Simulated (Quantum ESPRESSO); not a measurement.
# TiTe2 (P-3m1): phonons by level of theory

Aim: how far do the phonons of TiTe2 (P-3m1) hang on the functional and the potentials?

Main program and level: Quantum ESPRESSO 7.5; DFT LDA, scalar-relativistic, plane waves, GBRV ultrasoft pseudopotentials.

**What experiment says.**

“Switching of the topologically trivial and non-trivial quantum phase transitions in compressed 1T-TiTe2: Experiments and Theory” (2017, arxiv:1709.00815) quotes from earlier work for TiTe2, 1T, CdI2-type trigonal (single crystal): Raman mode (Eg, earlier experiment (Ref. 34)) 102 cm⁻¹ [literature value quoted from Ref. 34, single crystal]; Raman mode (A1g, earlier experiment (Ref. 34)) 145 cm⁻¹ [literature value quoted from Ref. 34, single crystal].

## 1. The starting structure

It takes space group P-3m1 (No. 164, trigonal). Conventional cell: a = 3.777 Å, b = 3.777 Å, c = 6.498 Å, α = 90.00°, β = 90.00°, γ = 120.00°. Nearest to Ti lie 6 Te at 2.77 Å. Nearest to Te lie 3 Ti at 2.77 Å. Farther neighbours and most contacts between anions are not listed.

Coordinates:

```cif
data_structure
_symmetry_space_group_name_H-M 'P-3m1'
_symmetry_Int_Tables_number 164
_cell_length_a 3.7770
_cell_length_b 3.7770
_cell_length_c 6.4980
_cell_angle_alpha 90.000
_cell_angle_beta 90.000
_cell_angle_gamma 120.000
_cell_volume 80.28
loop_
_atom_site_label
_atom_site_type_symbol
_atom_site_symmetry_multiplicity
_atom_site_Wyckoff_symbol
_atom_site_fract_x
_atom_site_fract_y
_atom_site_fract_z
_atom_site_occupancy
Ti1 Ti 1 a 0.00000 0.00000 0.00000 1
Te1 Te 2 d 0.66667 0.33333 0.26280 1
```

## 2. A probe with smearing

A cheap run with smearing and empty bands tells whether the crystal has a gap, which decides between fixed occupations and smearing later on.

Input file probe.in:

```
 &control
    calculation='scf',
    prefix='x',
    outdir='./tmp',
    pseudo_dir='./pseudo',
    tprnfor=.true.,
    tstress=.true.,
    verbosity='high',
 /
 &system
    ibrav=0,
    nat=3,
    ntyp=2,
    ecutwfc=40.0,
    ecutrho=240.0,
    occupations='smearing',
    smearing='gaussian',
    degauss=0.01,
 /
 &electrons
    conv_thr=1.0d-07,
    mixing_beta=0.7,
    electron_maxstep=100,
 /
ATOMIC_SPECIES
 Ti     47.8670  Ti.upf
 Te    127.6000  Te.upf
CELL_PARAMETERS angstrom
     3.777000000    0.000000000    0.000000000
    -1.888500000    3.270977950    0.000000000
     0.000000000    0.000000000    6.498000000
ATOMIC_POSITIONS crystal
 Ti     0.000000000   0.000000000   0.000000000
 Te     0.666666670   0.333333330   0.262800000
 Te     0.333333330   0.666666670   0.737200000
K_POINTS automatic
 6 6 4 0 0 0
```

The run is started by

```sh
OMP_NUM_THREADS=1 mpirun -n 4 pw.x -nk 4 -in probe.in > probe.out
```

Log:

```text
[banners, grids, parts of the stress and lines that vanish by symmetry left out]
Program PWSCF v.7.5
     Message from routine setup:
     using ibrav=0 with symmetry is DISCOURAGED, use correct ibrav instead
[...]
kinetic-energy cutoff     =      40.0000  Ry
     charge density cutoff     =     240.0000  Ry
     scf convergence threshold =      1.0E-07
[...]
Exchange-correlation= SLA  PZ   NOGX NOGC
                           (   1   1   0   0   0   0   0)
[...]
12 Sym. Ops., with inversion, found
[...]
(     0          1          0      )
                  (     0          0          1      )
[...]
(  0.0000000  1.0000000  0.0000000 )
                  (  0.0000000  0.0000000  1.0000000 )
[...]
(    -1         -1          0      )
                  (     0          0         -1      )
[...]
(    -1          0          0      )
                  (     0          0          1      )
[...]
( -0.8660254 -0.5000000  0.0000000 )
                  (  0.0000000  0.0000000  1.0000000 )
[...]
number of k points=    24  Gaussian smearing, width (Ry)=  0.0100
[...]
End of self-consistent calculation
[...]
the Fermi energy is     7.6113 ev
!    total energy              =    -172.47792444 Ry
[...]
convergence has been achieved in  12 iterations
[...]
atom    1 type  1   force =     0.00000000    0.00000000    0.00000000
     atom    2 type  2   force =     0.00000000   -0.00000000   -0.01290074
     atom    3 type  2   force =    -0.00000000   -0.00000000    0.01290074
[...]
Total force =     0.018244     Total SCF correction =     0.000301
[...]
total   stress  (Ry/bohr**3)                   (kbar)     P=      -40.34
[...]
XML data file, charge density, pseudopotentials, collected wavefunctions

   JOB DONE.
```

It took 7.1 s on 4 MPI ranks of Arm Neoverse V1, shared host.

Numbers from this step:

```
volume per atom   : 26.76 Å³
pressure          : -4.035 GPa
gap on the k-mesh : 0 eV
```

No gap opens on this mesh, so smearing is kept; the start stands at -4.0 GPa.

## 3. Relaxing the cell and atoms

The relaxation runs at a cutoff a fifth above that of the response, since stress converges more slowly with the basis than frequencies do. Forces and stress are brought to rest with tight thresholds.

Input file relax.in:

```
 &control
    calculation='vc-relax',
    prefix='x',
    outdir='./tmp',
    pseudo_dir='./pseudo',
    tprnfor=.true.,
    tstress=.true.,
    forc_conv_thr=2.0d-05,
    etot_conv_thr=1.0d-07,
    nstep=40,
 /
 &system
    ibrav=0,
    nat=3,
    ntyp=2,
    ecutwfc=48,
    ecutrho=288.0,
    occupations='smearing',
    smearing='mv',
    degauss=0.02,
 /
 &electrons
    conv_thr=1.0d-11,
    mixing_beta=0.7,
    electron_maxstep=100,
 /
 &ions
 /
 &cell
    press_conv_thr=0.2,
 /
ATOMIC_SPECIES
 Ti     47.8670  Ti.upf
 Te    127.6000  Te.upf
CELL_PARAMETERS angstrom
     3.777000000    0.000000000    0.000000000
    -1.888500000    3.270977950    0.000000000
     0.000000000    0.000000000    6.498000000
ATOMIC_POSITIONS crystal
 Ti     0.000000000   0.000000000   0.000000000
 Te     0.666666670   0.333333330   0.262800000
 Te     0.333333330   0.666666670   0.737200000
K_POINTS automatic
 9 9 4 0 0 0
```

The run is started by

```sh
OMP_NUM_THREADS=1 mpirun -n 4 pw.x -nk 4 -in relax.in > relax.out
```

Log:

```text
[banners, grids, parts of the stress and lines that vanish by symmetry left out]
[banner, memory and clock lines left out]
Program PWSCF v.7.5

[...]
kinetic-energy cutoff     =      48.0000  Ry
     charge density cutoff     =     288.0000  Ry
     scf convergence threshold =      1.0E-11
[...]
energy convergence thresh.=      1.0E-07
     force convergence thresh. =      2.0E-05
     press convergence thresh. =      2.0E-01
     Exchange-correlation= SLA  PZ   NOGX NOGC
                           (   1   1   0   0   0   0   0)
[...]
12 Sym. Ops., with inversion, found
[...]
number of k points=    43  Marzari-Vanderbilt smearing, width (Ry)=  0.0200
[...]
End of self-consistent calculation
[...]
the Fermi energy is     7.6421 ev
!    total energy              =    -172.47841640 Ry
[...]
convergence has been achieved in  14 iterations
[...]
atom    1 type  1   force =     0.00000000    0.00000000    0.00000000
     atom    2 type  2   force =     0.00000000    0.00000000   -0.01087322
     atom    3 type  2   force =     0.00000000    0.00000000    0.01087322
     Total force =     0.015377     Total SCF correction =     0.000001
[...]
total   stress  (Ry/bohr**3)                   (kbar)     P=      -39.81
[...]
number of bfgs steps    =   0
[...]
CELL_PARAMETERS (angstrom)
[...]
ATOMIC_POSITIONS (crystal)
Ti               0.0000000000        0.0000000000        0.0000000000
Te               0.6666666700        0.3333333300        0.2619145183
Te               0.3333333300        0.6666666700        0.7380854817
[...]
New effective cutoffs (rho, wfc):  291.91   48.67
[...]
End of self-consistent calculation
[...]
the Fermi energy is     7.9071 ev
!    total energy              =    -172.48099075 Ry
[...]
convergence has been achieved in  11 iterations
[...]
atom    1 type  1   force =     0.00000000   -0.00000000    0.00000000
     atom    2 type  2   force =    -0.00000000   -0.00000000   -0.00232611
     atom    3 type  2   force =     0.00000000    0.00000000    0.00232611
     Total force =     0.003290     Total SCF correction =     0.000002
[...]
total   stress  (Ry/bohr**3)                   (kbar)     P=      -25.50
[...]
number of bfgs steps    =   1
[...]
CELL_PARAMETERS (angstrom)
[...]
ATOMIC_POSITIONS (crystal)
Ti              -0.0000000000       -0.0000000000        0.0000000000
[...]
New effective cutoffs (rho, wfc):  297.91   49.70
[...]
End of self-consistent calculation
[...]
the Fermi energy is     8.3008 ev
!    total energy              =    -172.48255817 Ry
[...]
convergence has been achieved in  11 iterations
[...]
atom    1 type  1   force =     0.00000000   -0.00000000    0.00000000
     atom    2 type  2   force =     0.00000000    0.00000000    0.00884701
     atom    3 type  2   force =     0.00000000    0.00000000   -0.00884701
     Total force =     0.012512     Total SCF correction =     0.000000
[...]
total   stress  (Ry/bohr**3)                   (kbar)     P=       -4.24
[...]
number of bfgs steps    =   2
[...]
CELL_PARAMETERS (angstrom)
[...]
ATOMIC_POSITIONS (crystal)
[...]
New effective cutoffs (rho, wfc):  299.54   50.00
[...]
Total force =     0.001760     Total SCF correction =     0.000002
[...]
total   stress  (Ry/bohr**3)                   (kbar)     P=       -2.06
[...]
number of bfgs steps    =   9
[...]
the Fermi energy is     8.7314 ev
!    total energy              =    -172.48363585 Ry
[...]
convergence has been achieved in  10 iterations
[...]
Total force =     0.001242     Total SCF correction =     0.000001
[...]
total   stress  (Ry/bohr**3)                   (kbar)     P=       -1.31
[...]
number of bfgs steps    =  10
[...]
the Fermi energy is     8.7421 ev
!    total energy              =    -172.48363893 Ry
[...]
convergence has been achieved in   8 iterations
[...]
Total force =     0.000461     Total SCF correction =     0.000002
[...]
total   stress  (Ry/bohr**3)                   (kbar)     P=       -0.50
[...]
number of bfgs steps    =  11
[...]
New effective cutoffs (rho, wfc):  305.21   50.92
[...]
the Fermi energy is     8.7469 ev
!    total energy              =    -172.48364001 Ry
[...]
convergence has been achieved in   8 iterations
[...]
atom    2 type  2   force =     0.00000000    0.00000000   -0.00000529
     atom    3 type  2   force =     0.00000000    0.00000000    0.00000529
     Total force =     0.000007     Total SCF correction =     0.000002
[...]
total   stress  (Ry/bohr**3)                   (kbar)     P=       -0.03
[...]
number of bfgs steps    =  12
[...]
CELL_PARAMETERS (angstrom)
[...]
ATOMIC_POSITIONS (crystal)
[...]
New effective cutoffs (rho, wfc):  305.19   50.92
[...]
End of self-consistent calculation
[...]
the Fermi energy is     8.7473 ev
!    total energy              =    -172.48364002 Ry
[...]
convergence has been achieved in   7 iterations
[...]
atom    1 type  1   force =     0.00000000    0.00000000    0.00000000
     atom    2 type  2   force =     0.00000000    0.00000000    0.00000175
     atom    3 type  2   force =    -0.00000000   -0.00000000   -0.00000175
     Total force =     0.000002     Total SCF correction =     0.000001
[...]
total   stress  (Ry/bohr**3)                   (kbar)     P=       -0.00
[...]
bfgs converged in  14 scf cycles and  13 bfgs steps
[...]
End of BFGS Geometry Optimization
     Final enthalpy           =    -172.4836400167 Ry
     File ./tmp/x.bfgs deleted, as requested
[...]
CELL_PARAMETERS (angstrom)
[...]
ATOMIC_POSITIONS (crystal)
[...]
Te               0.6666666700        0.3333333300        0.2695538945
Te               0.3333333300        0.6666666700        0.7304461055
[...]
Final scf calculation at the relaxed structure.
[...]
kinetic-energy cutoff     =      48.0000  Ry
     charge density cutoff     =     288.0000  Ry
     scf convergence threshold =      1.0E-13
[...]
press convergence thresh. =      2.0E-01
     Exchange-correlation= SLA  PZ   NOGX NOGC
                           (   1   1   0   0   0   0   0)
[...]
12 Sym. Ops., with inversion, found
[...]
number of k points=    43  Marzari-Vanderbilt smearing, width (Ry)=  0.0200
[...]
End of self-consistent calculation
[...]
the Fermi energy is     8.7473 ev
!    total energy              =    -172.48362476 Ry
[...]
convergence has been achieved in  18 iterations
[...]
atom    1 type  1   force =     0.00000000    0.00000000    0.00000000
     atom    2 type  2   force =     0.00000000    0.00000000    0.00000475
     atom    3 type  2   force =    -0.00000000   -0.00000000   -0.00000475
     Total force =     0.000007     Total SCF correction =     0.000000
[...]
total   stress  (Ry/bohr**3)                   (kbar)     P=       -0.00
[...]
XML data file, charge density, pseudopotentials, collected wavefunctions
```

It took 2.6 min on 4 MPI ranks.

The steps of the relaxation:

```csv
step,energy less that of the first step (eV),largest force (eV/Å),pressure (GPa),volume (Å³)
1,0.0000,0.2796,-3.98,80.28
2,-0.0350,0.0598,-2.55,78.66
3,-0.0564,0.2275,-0.42,76.37
4,-0.0596,0.2452,-0.06,75.80
5,-0.0643,0.2084,0.22,75.09
6,-0.0682,0.1075,0.27,74.41
7,-0.0692,0.0311,0.09,74.24
8,-0.0697,0.0011,-0.04,74.26
9,-0.0702,0.0225,-0.16,74.27
10,-0.0707,0.0320,-0.21,74.22
11,-0.0710,0.0226,-0.13,74.09
12,-0.0711,0.0084,-0.05,74.03
13,-0.0711,0.0001,0.00,74.00
14,-0.0711,0.0000,0.00,74.00
15,-0.0709,0.0001,0.00,74.00
```

```csv
"conventional cell, symmetrised",before,after,change
a (Å),3.777,3.681,-2.6 %
b (Å),3.777,3.681,-2.6 %
c (Å),6.498,6.308,-2.9 %
volume (Å³/atom),26.76,24.67,-7.8 %
```

The atoms that moved most (Å, as changes of fractional coordinates times the final cell):

```csv
atom,dx,dy,dz,length
Te2,0.000,0.000,0.043,0.043
Te3,0.000,0.000,-0.043,0.043
```

Final coordinates:

```
Ti Te
1.0
     3.68058    0.00000    0.00000
    -1.84029    3.18747    0.00000
     0.00000    0.00000    6.30779
Ti Te
1 2
Direct
  0.00000 0.00000 0.00000
  0.66667 0.33333 0.26955
  0.33333 0.66667 0.73045
```

The last row of the table of steps is pw.x's closing run on a basis chosen anew for the final cell, so its energy can jump.

Numbers from this step:

```
volume per atom : 24.67 Å³
pressure        : -6.67e-4 GPa
```

The volume changes by -7.8 % from the cell with which this run began.

## 4. Ground state

Perturbation theory inherits every error of the wavefunctions, so the threshold is set near the limit of the arithmetic. Smearing stays on, as the first look found no gap above 0.3 eV.

Input file scf.in:

```
 &control
    calculation='scf',
    prefix='x',
    outdir='./tmp',
    pseudo_dir='./pseudo',
    tprnfor=.true.,
    tstress=.true.,
 /
 &system
    ibrav=0,
    nat=3,
    ntyp=2,
    ecutwfc=40.0,
    ecutrho=240.0,
    occupations='smearing',
    smearing='mv',
    degauss=0.02,
 /
 &electrons
    conv_thr=1.0d-12,
    mixing_beta=0.7,
    electron_maxstep=100,
 /
ATOMIC_SPECIES
 Ti     47.8670  Ti.upf
 Te    127.6000  Te.upf
CELL_PARAMETERS angstrom
     3.680577596    0.000000000    0.000000000
    -1.840288798    3.187473698    0.000000000
     0.000000000    0.000000000    6.307794552
ATOMIC_POSITIONS crystal
 Ti     0.000000000   0.000000000   0.000000000
 Te     0.666666667   0.333333333   0.269553894
 Te     0.333333333   0.666666667   0.730446106
K_POINTS automatic
 9 9 4 0 0 0
```

The run is started by

```sh
OMP_NUM_THREADS=1 mpirun -n 4 pw.x -nk 4 -in scf.in > scf.out
```

Log:

```text
[banners, grids, parts of the stress and lines that vanish by symmetry left out]
[banner, memory and clock lines left out]
Program PWSCF v.7.5

[...]
kinetic-energy cutoff     =      40.0000  Ry
     charge density cutoff     =     240.0000  Ry
     scf convergence threshold =      1.0E-12
[...]
Exchange-correlation= SLA  PZ   NOGX NOGC
                           (   1   1   0   0   0   0   0)
[...]
12 Sym. Ops., with inversion, found
[...]
number of k points=    43  Marzari-Vanderbilt smearing, width (Ry)=  0.0200
[...]
End of self-consistent calculation
[...]
the Fermi energy is     8.7474 ev
!    total energy              =    -172.48356285 Ry
[...]
convergence has been achieved in  18 iterations
[...]
atom    1 type  1   force =     0.00000000    0.00000000    0.00000000
     atom    2 type  2   force =    -0.00000000   -0.00000000    0.00000657
     atom    3 type  2   force =     0.00000000    0.00000000   -0.00000657
     Total force =     0.000009     Total SCF correction =     0.000000
[...]
total   stress  (Ry/bohr**3)                   (kbar)     P=       -0.01
[...]
XML data file, charge density, pseudopotentials, collected wavefunctions
```

The job ended after 14 s (4 MPI ranks; 56 s of CPU time).

Numbers from this step:

```yaml
pressure: -0.001 GPa
```

The cell stands at -0.001 GPa, close enough for phonons.

[end of part 1 of 4]

[Host names and launcher messages were left out of these logs when they were recorded.]

[Logs are printed without paths, hosts, clocks, repeated set-up lines and the standing remarks that a program may print on its own settings, such as how far it seeks lower states.]

[Hosts, paths, dates, database ids (printed as entryN), source tags and the programs' standing remarks are cut or masked in the printed files.]
